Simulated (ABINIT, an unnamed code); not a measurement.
# Ho (P6_3/mmc): electron-phonon coupling, part 4 of 6

How strong is the electron-phonon coupling in Ho (P6_3/mmc)?

ABINIT 10.8.3; DFT PBEsol, scalar-relativistic, plane waves, PseudoDojo norm-conserving, 4f in core pseudopotentials (the lanthanide files made for PBE).

So far. Step 7 (Dispersion): All branches are real along the path. Step 8 (Sums over the zone): At 300 K the heat capacity has reached 99 % of the Dulong-Petit value. The relaxed cell has a = 3.518, c = 5.504 Å (conventional setting).

## 10. Coupling on the Fermi surface

The double-delta sum over the Fermi surface is done by tetrahedra, which need no width.

Contents of eph.abi:

```
# electron-phonon driver
optdriver 7
eph_task 1
getwfk_filepath "nscfo_WFK"
getddb_filepath "all_DDB"
getdvdb_filepath "all_DVDB"
ddb_ngqpt 3 3 2
eph_intmeth 2
eph_fsewin 0.15
symdynmat 0
dipdip 0
dipquad 0
quadquad 0
ph_ngqpt 12 12 12
ph_nqshift 1
ph_qshift 0.0 0.0 0.0
ph_intmeth 1
ph_smear 3.0 meV
ph_ndivsm 8
ph_nqpath 8
ph_qpath 
    0.0 0.0 0.0
    0.5 0.0 0.0
    0.33333333 0.33333333 0.0
    0.0 0.0 0.0
    0.0 0.0 0.5
    0.5 0.0 0.5
    0.33333333 0.33333333 0.5
    0.0 0.0 0.5
prtphdos 0

# basis, mesh and filling
ecut 21.0
ixc -116133
ngkpt 18 18 12
nshiftk 1
shiftk 0.0 0.0 0.0
istwfk *1
occopt 7
tsmear 0.01
nband 18
nstep 100
diemac 1000000.0
prtebands 0
prtgsr 0

# cell and atoms
acell 3*1.0 Angstrom
rprim 
    3.517579182 0.0 0.0
    -1.758789591 3.046312932 0.0
    0.0 0.0 5.504339394
ntypat 1
znucl 67
natom 2
typat 1 1
xred 
    1/3 2/3 0.25
    2/3 1/3 0.75
pp_dirpath "./pseudo"
pseudos "Ho.upf"
```

The run is started by

```sh
$ mrgdv merge all_DVDB dfpt_gammao_POT1 dfpt_gammao_POT3 dfpt_qo_DS1_POT1 dfpt_qo_DS1_POT2 dfpt_qo_DS1_POT3 dfpt_qo_DS2_POT1 dfpt_qo_DS2_POT3 dfpt_qo_DS3_POT1 dfpt_qo_DS3_POT3 dfpt_qo_DS4_POT1 dfpt_qo_DS4_POT2 dfpt_qo_DS4_POT3 dfpt_qo_DS5_POT1 dfpt_qo_DS5_POT3
$ OMP_NUM_THREADS=1 mpirun -n 4 abinit eph.abi > eph.log
```

eph.abo, the main output file:

```text
[banners, grids, parts of the stress and lines that vanish by symmetry left out]
- input  file    -> eph.abi
- output file    -> eph.abo
- root for input  files -> ephi
- root for output files -> epho

 Symmetries : space group P6_3/m m c (#194); Bravais hP (primitive hexag.)
================================================================================
 Values of the parameters that define the memory need of the present run
     intxc =       0    ionmov =       0      iscf =       7    lmnmax =       7
     lnmax =       7     mgfft =      45  mpssoang =       4    mqgrid =    3001
     natom =       2  nloc_mem =       1    nspden =       1   nspinor =       1
    nsppol =       1      nsym =      24    n1xccc =    2501    ntypat =       1
    occopt =       7   xclevel =       2
-    mband =          18        mffmem =           1         mkmem =          65
       mpw =        1854          nfft =       40500          nkpt =         259
================================================================================
================================================================================

--------------------------------------------------------------------------------
------------- Echo of variables that govern the present computation ------------
--------------------------------------------------------------------------------
-
- outvars: echo of selected default values
-   iomode0 =  0 , fftalg0 =312 , wfoptalg0 =  0
-
- outvars: echo of global parameters not present in the input file
-  max_nthreads =    1
-
 -outvars: echo values of preprocessed input variables --------
            acell      1.8897261259E+00  1.8897261259E+00  1.8897261259E+00 Bohr
              amu      1.64930320E+02
        ddb_ngqpt        3    3    2
           dipdip           0
          dipquad           0
             ecut      2.10000000E+01 Hartree
       eph_fsewin      1.50000000E-01 Hartree
-          fftalg         312
           istwfk        1    0    0    0    0    0    0    0    0    1
                         0    0    0    0    0    0    0    0    0    0
                         0    0    0    0    0    0    0    0    0    0
                         0    0    0    0    0    0    0    0    0    0
                         0    0    0    0    0    0    0    0    0    0
                       outvar_i_n : Printing only first  50 k-points.
              ixc     -116133
              kpt      0.00000000E+00  0.00000000E+00  0.00000000E+00
                       5.55555556E-02  0.00000000E+00  0.00000000E+00
                       1.11111111E-01  0.00000000E+00  0.00000000E+00
                       1.66666667E-01  0.00000000E+00  0.00000000E+00
                       [...]
                       outvar_i_n : Printing only first  50 k-points.
         kptrlatt       18    0    0      0   18    0      0    0   12
          kptrlen      1.19650703E+02
P           mkmem          65
            natom           2
            nband          18
            ngfft          30      30      45
             nkpt         259
            nstep         100
             nsym          24
           ntypat           1
              occ      2.000000  2.000000  2.000000  2.000000  2.000000  2.000000
                       2.000000  2.000000  2.000000  2.000000  2.000000  0.000000
                       0.000000  0.000000  0.000000  0.000000  0.000000  0.000000
                       2.000000  2.000000  2.000000  2.000000  2.000000  2.000000
                       [...]
                       prtocc : prtvol=0, do not print more k-points.
           occopt           7
        optdriver           7
       ph_intmeth        1
        ph_ndivsm           8
         ph_ngqpt       12   12   12
        ph_nqpath           8
         ph_smear      1.10247967E-04 Hartree
        prtebands           0
           prtgsr           0
         prtphdos           0
         quadquad           0
            rprim      3.5175791820E+00  0.0000000000E+00  0.0000000000E+00
                      -1.7587895910E+00  3.0463129320E+00  0.0000000000E+00
                       0.0000000000E+00  0.0000000000E+00  5.5043393940E+00
          spgroup         194
        symdynmat        0
           symrel      1  0  0   0  1  0   0  0  1      -1  0  0   0 -1  0   0  0 -1
                       0  1  0   1  0  0   0  0  1       0 -1  0  -1  0  0   0  0 -1
                       1  1  0  -1  0  0   0  0  1      -1 -1  0   1  0  0   0  0 -1
                      -1  0  0   1  1  0   0  0  1       1  0  0  -1 -1  0   0  0 -1
                       [...]
            tnons      0.0000000  0.0000000  0.0000000     0.0000000  0.0000000  0.0000000
                       0.0000000  0.0000000  0.5000000     0.0000000  0.0000000  0.5000000
                       0.0000000  0.0000000  0.5000000     0.0000000  0.0000000  0.5000000
                       0.0000000  0.0000000  0.0000000     0.0000000  0.0000000  0.0000000
                       [...]
            typat      1  1
              wtk        0.00026    0.00154    0.00154    0.00154    0.00154    0.00154
                         0.00154    0.00154    0.00154    0.00077    0.00154    0.00309
                         0.00309    0.00309    0.00309    0.00309    0.00309    0.00309
                         0.00154    0.00309    0.00309    0.00309    0.00309    0.00309
                       [...]
                       outvars : Printing only first  50 k-points.
           xangst      5.1842616860E-17  2.0308752880E+00  1.3760848485E+00
                       1.7587895910E+00  1.0154376440E+00  4.1282545455E+00
            xcart      9.7968347515E-17  3.8377980902E+00  2.6004234897E+00
                       3.3236306401E+00  1.9188990451E+00  7.8012704690E+00
             xred      3.3333333333E-01  6.6666666667E-01  2.5000000000E-01
                       6.6666666667E-01  3.3333333333E-01  7.5000000000E-01
            znucl       67.00000

================================================================================

 chkinp: Checking input parameters for consistency.

================================================================================
== DATASET  1 ==================================================================
-   mpi_nproc: 4, omp_nthreads: 1 (-1 if OMP is not activated)

--- !DatasetInfo
iteration_state: {dtset: 1, }
dimensions: {natom: 2, nkpt: 259, mband: 18, nsppol: 1, nspinor: 1, nspden: 1, mpw: 1854, }
cutoff_energies: {ecut:  21.0, pawecutdg:  -1.0, }
electrons: {nelect:   2.20000000E+01, charge:   0.00000000E+00, occopt:   7.00000000E+00, tsmear:   1.00000000E-02, }
meta: {optdriver: 7, eph_task: 1, }
...

 mkfilename: getwfk from: nscfo_WFK

 mkfilename: getddb from: all_DDB

 mkfilename: getdvdb from: all_DVDB

- Reading GS states from WFK file: nscfo_WFK
- Reading DDB from file: all_DDB
- Reading DVDB from file: all_DVDB

  ==== Info on the Cryst% object ====
 Real(R)+Recip(G) space primitive vectors, cartesian coordinates (Bohr,Bohr^-1):
 R(1)=  6.6472613  0.0000000  0.0000000  G(1)=  0.1504379  0.0868554  0.0000000
 R(2)= -3.3236306  5.7566971  0.0000000  G(2)=  0.0000000  0.1737107  0.0000000
 R(3)=  0.0000000  0.0000000 10.4016940  G(3)=  0.0000000  0.0000000  0.0961382
 Unit cell volume ucvol=  3.9803403E+02 bohr^3
 Angles (23,13,12)=  9.00000000E+01  9.00000000E+01  1.20000000E+02 degrees
 Time-reversal symmetry is present
 Reduced atomic positions [iatom, xred, symbol]:
    1)    0.3333333  0.6666667  0.2500000  Ho
    2)    0.6666667  0.3333333  0.7500000  Ho

 DDB file with 6 blocks has been read.
- Cannot find dielectric tensor and Born effective charges in DDB file: all_DDB
 Values initialized with zeros.
- Cannot find quadrupole tensor in DDB file: all_DDB
 Values initialized with zeros.
       Homogeneous q point set in the B.Z.
 Grid q points  :       18
  1)   0.00000000E+00  0.00000000E+00  0.00000000E+00
  2)   3.33333333E-01  0.00000000E+00  0.00000000E+00
  3)  -3.33333333E-01  0.00000000E+00  0.00000000E+00
  4)   0.00000000E+00  3.33333333E-01  0.00000000E+00
  5)   3.33333333E-01  3.33333333E-01  0.00000000E+00
  6)  -3.33333333E-01  3.33333333E-01  0.00000000E+00
  7)   0.00000000E+00 -3.33333333E-01  0.00000000E+00
  8)   3.33333333E-01 -3.33333333E-01  0.00000000E+00
  9)  -3.33333333E-01 -3.33333333E-01  0.00000000E+00
 10)   0.00000000E+00  0.00000000E+00  5.00000000E-01
 11)   3.33333333E-01  0.00000000E+00  5.00000000E-01
 12)  -3.33333333E-01  0.00000000E+00  5.00000000E-01
 13)   0.00000000E+00  3.33333333E-01  5.00000000E-01
 14)   3.33333333E-01  3.33333333E-01  5.00000000E-01
 15)  -3.33333333E-01  3.33333333E-01  5.00000000E-01
 16)   0.00000000E+00 -3.33333333E-01  5.00000000E-01
 17)   3.33333333E-01 -3.33333333E-01  5.00000000E-01
 18)  -3.33333333E-01 -3.33333333E-01  5.00000000E-01

 The interatomic forces have been obtained

--- Pseudopotential description ------------------------------------------------
- pspini: atom type   1  psp file is ./pseudo/Ho.upf

   1.22149356E+03                                ecore*ucvol(ha*bohr**3)
--------------------------------------------------------------------------------

 Linear tetrahedron method.
 Mesh step:  10.0 (meV) with npts: 6116
 From emin: -46.1 to emax:  15.1 (eV)
 Number of k-points in the IBZ: 259
 Fermi level:   6.95974409E+00 (eV)
 Total electron DOS at Fermi level in states/eV:   3.63830209E+00
 Total number of electrons at eF:   22.0

- Writing electron DOS to file: epho_EDOS

 ==== Fermi surface info ====
 FS integration done with tetrahedron method
 Total number of k-points in the full mesh: 3888
 For spin: 1
    Number of BZ k-points close to the Fermi surface: 3888 [100.0 %]
    Maximum number of bands crossing the Fermi level: 10
    min band: 9
    Max band: 18

 q-point =    0.000000E+00    0.000000E+00    0.000000E+00
 Mode number    Frequency (Ha)  Linewidth (Ha)  Lambda(q,n)
    1        0.000000E+00    0.000000E+00    0.000000E+00
    2        0.000000E+00    0.000000E+00    0.000000E+00
    3        0.000000E+00    0.000000E+00    0.000000E+00
    4        2.952698E-04    1.891214E-05    6.974342E-01
    5        2.952698E-04    1.878115E-05    6.926034E-01
    6        5.150174E-04    8.580383E-06    1.040072E-01

 q-point =    3.333333E-01    0.000000E+00    0.000000E+00
 Mode number    Frequency (Ha)  Linewidth (Ha)  Lambda(q,n)
    1        2.312808E-04    2.576695E-06    1.548761E-01
    2        2.472412E-04    1.558627E-06    8.197878E-02
    3        3.944058E-04    1.594679E-05    3.296002E-01
    4        4.105688E-04    2.433489E-06    4.641500E-02
    5        4.371701E-04    1.524809E-05    2.565165E-01
    6        4.982428E-04    2.628268E-06    3.403991E-02

 q-point =    3.333333E-01    3.333333E-01    0.000000E+00
 Mode number    Frequency (Ha)  Linewidth (Ha)  Lambda(q,n)
    1        3.666983E-04    1.088613E-05    2.602894E-01
    2        3.666983E-04    1.105270E-05    2.642722E-01
[...]
q-point =    0.000000E+00    0.000000E+00    5.000000E-01
 Mode number    Frequency (Ha)  Linewidth (Ha)  Lambda(q,n)
[...]
q-point =    3.333333E-01    0.000000E+00    5.000000E-01
 Mode number    Frequency (Ha)  Linewidth (Ha)  Lambda(q,n)
[...]
6        4.721906E-04    4.199023E-06    6.055002E-02

 q-point =    3.333333E-01    3.333333E-01    5.000000E-01
 Mode number    Frequency (Ha)  Linewidth (Ha)  Lambda(q,n)
    1        2.155099E-04    9.407431E-06    6.512346E-01
    2        2.155099E-04    9.403804E-06    6.509835E-01
    3        4.517807E-04    5.899476E-06    9.293058E-02
    4        4.517807E-04    5.899478E-06    9.293062E-02
    5        4.782175E-04    6.244155E-06    8.778566E-02
    6        4.782175E-04    6.426176E-06    9.034466E-02

 lambda=   0.9744

== END DATASET(S) ==============================================================
================================================================================

 -outvars: echo values of variables after computation
            acell      1.8897261259E+00  1.8897261259E+00  1.8897261259E+00 Bohr
           etotal      0.0000000000E+00
            fcart      0.0000000000E+00  0.0000000000E+00  0.0000000000E+00
           strten      0.0000000000E+00  0.0000000000E+00  0.0000000000E+00
================================================================================
```

Read from the output:

```yaml
electron_phonon_coupling_constant: 0.9744
density_of_states_at_the_fermi_level: 3.638 states/eV/cell
logarithmic_mean_frequency_weighted_by_the_coupling: 102.9 K
```

Couplings of single modes at the solved wavevectors; frequencies and widths converted from Hartree. Mode couplings:

```csv
q (fractions),mode,frequency (cm⁻¹),lambda,linewidth (GHz)
0 0 0,4,64.8,0.6974,124.4
0 0 0,5,64.8,0.6926,123.6
0 0 0,6,113,0.104,56.46
0.3333 0 0,1,50.8,0.1549,16.95
0.3333 0 0,2,54.3,0.082,10.26
0.3333 0 0,3,86.6,0.3296,104.9
0.3333 0 0,4,90.1,0.0464,16.01
0.3333 0 0,5,95.9,0.2565,100.3
0.3333 0 0,6,109.4,0.034,17.29
0.3333 0.3333 0,1,80.5,0.2603,71.63
0.3333 0.3333 0,2,80.5,0.2643,72.72
0.3333 0.3333 0,3,81.8,0.1639,46.58
0.3333 0.3333 0,4,81.8,0.1522,43.23
0.3333 0.3333 0,5,96.5,0.0298,11.79
0.3333 0.3333 0,6,105.7,0.161,76.44
0 0 0.5,1,47.6,0.0715,6.88
0 0 0.5,2,47.6,0.0714,6.87
0 0 0.5,3,47.6,0.0722,6.95
0 0 0.5,4,47.6,0.072,6.93
0 0 0.5,5,84.1,0.1755,52.68
0 0 0.5,6,84.1,0.1755,52.68
0.3333 0 0.5,1,66.1,0.1717,31.86
0.3333 0 0.5,2,66.1,0.1717,31.87
0.3333 0 0.5,3,70.6,0.1503,31.84
0.3333 0 0.5,4,70.6,0.1503,31.84
0.3333 0 0.5,5,103.6,0.0605,27.63
0.3333 0 0.5,6,103.6,0.0606,27.63
0.3333 0.3333 0.5,1,47.3,0.6512,61.9
0.3333 0.3333 0.5,2,47.3,0.651,61.87
0.3333 0.3333 0.5,3,99.2,0.0929,38.82
0.3333 0.3333 0.5,4,99.2,0.0929,38.82
0.3333 0.3333 0.5,5,105,0.0878,41.08
0.3333 0.3333 0.5,6,105,0.0903,42.28
```

The run also writes an interpolated α²F; it is smeared by 3 meV, which distorts soft spectra, and is not used here.

λ sums to 0.97 on the q mesh, where the acoustic modes at Γ count as zero; the strongest single coupling, 0.70, is that of mode 4 at q = (0 0 0) (the Gaussian sums give totals of 0.76 and 0.58).

(Continued in part 5 of 6.)

[Host names and launcher messages were left out of these logs when they were recorded.]

[Logs are printed without paths, hosts, clocks, repeated set-up lines and the standing remarks that a program may print on its own settings, such as how far it seeks lower states.]

[Hosts, paths, dates, database ids (printed as entryN), source tags and the programs' standing remarks are cut or masked in the printed files.]
